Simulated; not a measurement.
# The false plateau in GW convergence: GaN (P6_3mc)

Aim: vary empty bands and screening cutoff apart and together in G0W0 on GaN (P6_3mc).

Main program and level: unnamed code; G0W0 on PBE, plane waves, PAW; PAW set soft_1.

Report form: the programs' logs are mostly left out.

The database entry behind the starting cell has ideal inner coordinates that were not refined, so it need not match the best structure at ambient conditions.

### Step 1. Starting point

Symmetry: P6_3mc, No. 186, hexagonal system. The conventional cell has a = 3.190 Å, b = 3.190 Å, c = 5.189 Å, α = 90.00°, β = 90.00°, γ = 120.00°. Ga has 4 N at 1.95 Å nearest. Nearest to N lie 4 Ga at 1.95 Å. Farther neighbours and most contacts between anions are not listed.

The cell and positions come from the Crystallography Open Database and are kept as given unless a step says otherwise.

### Step 2. 36 empty bands, screening to 50 eV

G0W0 replaces the xc potential by the self-energy, built once from these orbitals. Only a window of levels is corrected, while the sums run over the empty bands that the input names. This step takes PAW set soft_1 files.

Contents of input.yaml:

```yaml
crystal:
  lattice:
    - [3.19, 0.0, 0.0]
    - [-1.595, 2.7626210381, 0.0]
    - [0.0, 0.0, 5.189]
  atoms:
    - { symbol: Ga, position: [0.6666666667, 0.3333333333, 0.0] }
    - { symbol: Ga, position: [0.3333333333, 0.6666666667, 0.5] }
    - { symbol: "N", position: [0.6666666667, 0.3333333333, 0.375] }
    - { symbol: "N", position: [0.3333333333, 0.6666666667, 0.875] }
kpoints:
  mp_grid: { grid: [6, 6, 4] }
hamiltonian:
  xc: pbe
  pseudopotentials: { kind: paw, paw: { folder: soft_1 } }
scf:
  occupations: { method: fixed }
gw:
  n_empty_bands: 36
  ecut_chi: 50
  qp_bands: [v2, c2]
  qp_kpoints: band_edges
  screening: { model: contour_deformation }
```

The run is started by

```console
$ dft run input.yaml --threads 3 --pin off --max-ram 92160MiB --backend cuda --events-out ev --progress --plain --runs-dir out --devices 1 --max-vram 13GiB
```

It took 12 s on 1 × NVIDIA H100 80GB HBM3 (shared by 6 runs) with 3 threads of AMD EPYC 7R13 (Zen 3), shared host; peak memory 0.99 GiB; 14 s of CPU time.

Numbers from this step:

```yaml
bands_summed: 54
rpa_eps_infinity_on_this_mesh_eigenvalues: 6.111, 6.167, 6.167
plane_waves_in_the_screening_matrix: 35
q_points_in_the_mesh: 144
g0w0_gap_on_the_mesh: 2.816 eV
k_of_the_valence_top: 0, 0, 0
k_of_the_conduction_bottom: 0, 0, 0
starting_gap_on_the_mesh: 1.890 eV
z_at_the_valence_top: 0.7780
z_at_the_conduction_bottom: 0.8126
least_direct_g0w0_gap_on_the_computed_points: 2.816 eV
```

The gap on the mesh goes from 1.89 eV to 2.82 eV, a correction of +0.93 eV. Between the two edge states, bare exchange in place of the xc potential would open the gap by 7.86 eV, and correlation takes back 6.93 eV.

### Step 3. 190 empty bands, screening to 50 eV

Edit input.yaml of step 2 so:

```diff
@@ -18,3 +18,3 @@
 gw:
-  n_empty_bands: 36
+  n_empty_bands: 190
   ecut_chi: 50
```

Run time: 16 s. Hardware: 1 × NVIDIA H100 80GB HBM3 (shared by 6 runs) with 3 threads; peak memory 1.2 GiB; 17 s of CPU time.

Numbers from this step:

```
bands summed                                 : 208
RPA ε∞ on this mesh (eigenvalues)            : 6.162, 6.212, 6.212
plane waves in the screening matrix          : 35
G0W0 gap on the mesh                         : 2.709 eV
k of the valence top                         : 0, 0, 0
k of the conduction bottom                   : 0, 0, 0
starting gap on the mesh                     : 1.890 eV
least direct G0W0 gap on the computed points : 2.709 eV
```

Against the run with 6×6×4 mesh, 36 empty bands, screening to 50 eV, PAW set soft_1 files, the gap moves by −0.11 eV.

### Step 4. 103 empty bands, screening to 100 eV

Bands and screening cutoff are moved together, since each hides the error of the other.

Edit input.yaml of step 3 so:

```diff
@@ -18,4 +18,4 @@
 gw:
-  n_empty_bands: 190
-  ecut_chi: 50
+  n_empty_bands: 103
+  ecut_chi: 100
   qp_bands: [v2, c2]
```

Run time: 16 s. Hardware: 1 × NVIDIA H100 80GB HBM3 (shared by 6 runs) with 3 threads; peak memory 1.1 GiB; 18 s of CPU time.

The G0W0 gap on the mesh is 2.994 eV.

### Step 5. 539 empty bands, screening to 100 eV

Edit input.yaml of step 4 so:

```diff
@@ -18,3 +18,3 @@
 gw:
-  n_empty_bands: 103
+  n_empty_bands: 539
   ecut_chi: 100
```

The job ended after 51 s (1 × NVIDIA H100 80GB HBM3 (shared by 6 runs) with 3 threads; peak memory 1.6 GiB; 71 s of CPU time).

The G0W0 gap on the mesh is 2.963 eV.

### Step 6. 36 empty bands, screening to 150 eV

Edit input.yaml of step 5 so:

```diff
@@ -18,4 +18,4 @@
 gw:
-  n_empty_bands: 539
-  ecut_chi: 100
+  n_empty_bands: 36
+  ecut_chi: 150
   qp_bands: [v2, c2]
```

Run time: 14 s. Hardware: 1 × NVIDIA H100 80GB HBM3 (shared by 6 runs) with 3 threads; peak memory 1.1 GiB; 15 s of CPU time.

The G0W0 gap on the mesh is 3.003 eV.

### Step 7. 190 empty bands, screening to 150 eV

Edit input.yaml of step 6 so:

```diff
@@ -18,3 +18,3 @@
 gw:
-  n_empty_bands: 36
+  n_empty_bands: 190
   ecut_chi: 150
```

The job ended after 24 s (1 × NVIDIA H100 80GB HBM3 (shared by 6 runs) with 3 threads; peak memory 1.2 GiB; 39 s of CPU time).

The G0W0 gap on the mesh is 3.038 eV.

### Step 8. 338 empty bands, screening to 220 eV

Edit input.yaml of step 7 so:

```diff
@@ -18,4 +18,4 @@
 gw:
-  n_empty_bands: 190
-  ecut_chi: 150
+  n_empty_bands: 338
+  ecut_chi: 220
   qp_bands: [v2, c2]
```

The job ended after 52 s (1 × NVIDIA H100 80GB HBM3 (shared by 6 runs) with 3 threads; peak memory 1.6 GiB).

The G0W0 gap on the mesh is 3.043 eV.

### Step 9. 103 empty bands, screening to 300 eV

Edit input.yaml of step 8 so:

```diff
@@ -18,4 +18,4 @@
 gw:
-  n_empty_bands: 338
-  ecut_chi: 220
+  n_empty_bands: 103
+  ecut_chi: 300
   qp_bands: [v2, c2]
```

Run time: 21 s. Hardware: 1 × NVIDIA H100 80GB HBM3 (shared by 6 runs) with 3 threads; peak memory 2 GiB.

The G0W0 gap on the mesh is 3.002 eV.

### Step 10. 539 empty bands, screening to 300 eV

Edit input.yaml of step 9 so:

```diff
@@ -18,3 +18,3 @@
 gw:
-  n_empty_bands: 103
+  n_empty_bands: 539
   ecut_chi: 300
```

Elapsed: 63 s, on 1 × NVIDIA H100 80GB HBM3 (shared by 6 runs) with 3 threads; peak memory 2.3 GiB; 93 s of CPU time.

The G0W0 gap on the mesh is 3.023 eV.

### Step 11. The grid

Start PBE, 6×6×4 mesh. Times are wall times on 1 × NVIDIA H100 80GB HBM3 (shared by 6 runs) with 3 threads of AMD EPYC 7R13 (Zen 3), shared host, good to a factor of about two.

```csv
cutoff (eV),plane waves at q = 0,bands summed,gap (eV),Σc valence (eV),Σc conduction (eV),time
50,35,54,2.816,3.60,-3.34,12 s
50,35,208,2.709,3.35,-3.69,16 s
100,99,121,2.994,3.21,-3.54,16 s
100,99,557,2.963,3.04,-3.75,51 s
150,197,54,3.003,3.57,-3.17,14 s
150,197,208,3.038,3.00,-3.71,24 s
220,325,356,3.043,2.83,-3.87,52 s
300,549,121,3.002,3.17,-3.57,21 s
300,549,557,3.023,2.74,-3.98,63 s
```

### Step 12. What came out

```yaml
54_bands_50_ev: 2.816 eV
208_bands_50_ev: 2.709 eV
121_bands_100_ev: 2.994 eV
557_bands_100_ev: 2.963 eV
54_bands_150_ev: 3.003 eV
208_bands_150_ev: 3.038 eV
356_bands_220_ev: 3.043 eV
121_bands_300_ev: 3.002 eV
557_bands_300_ev: 3.023 eV
mesh_and_start: 6×6×4, PBE
```

What this shows: At 50 eV, going from 54 to 208 bands moves the gap by −0.11 eV. At 100 eV, going from 121 to 557 bands moves the gap by −0.03 eV. At 150 eV, going from 54 to 208 bands moves the gap by +0.04 eV. At 300 eV, going from 121 to 557 bands moves the gap by +0.02 eV. At 54 bands, raising the cutoff from 50 to 150 eV moves it by +0.19 eV. At 208 bands, raising the cutoff from 50 to 150 eV moves it by +0.33 eV. At 121 bands, raising the cutoff from 100 to 300 eV moves it by +0.01 eV. At 557 bands, raising the cutoff from 100 to 300 eV moves it by +0.06 eV. Gaps are over the mesh's points; an edge off the mesh would be missed. A low cutoff hides what high bands add, so a band series at one cutoff can look settled before the gap is. The many-body steps are scalar-relativistic: spin-orbit coupling is not in them.

[Paths, hosts, dates, memory and timing lines, banners, echoed tables and standing remarks are left out of the program output.]

[Logs are printed without paths, hosts, clocks, repeated set-up lines and the standing remarks that a program may print on its own settings, such as how far it seeks lower states.]

[Runs of the session that timed out or met a known fault of the program may be left out.]

[Cells called generated may have been cut or substituted from an entry of the Crystallography Open Database or the Materials Project.]

[Hosts, paths, dates, database ids (printed as entryN), source tags and the programs' standing remarks are cut or masked in the printed files.]
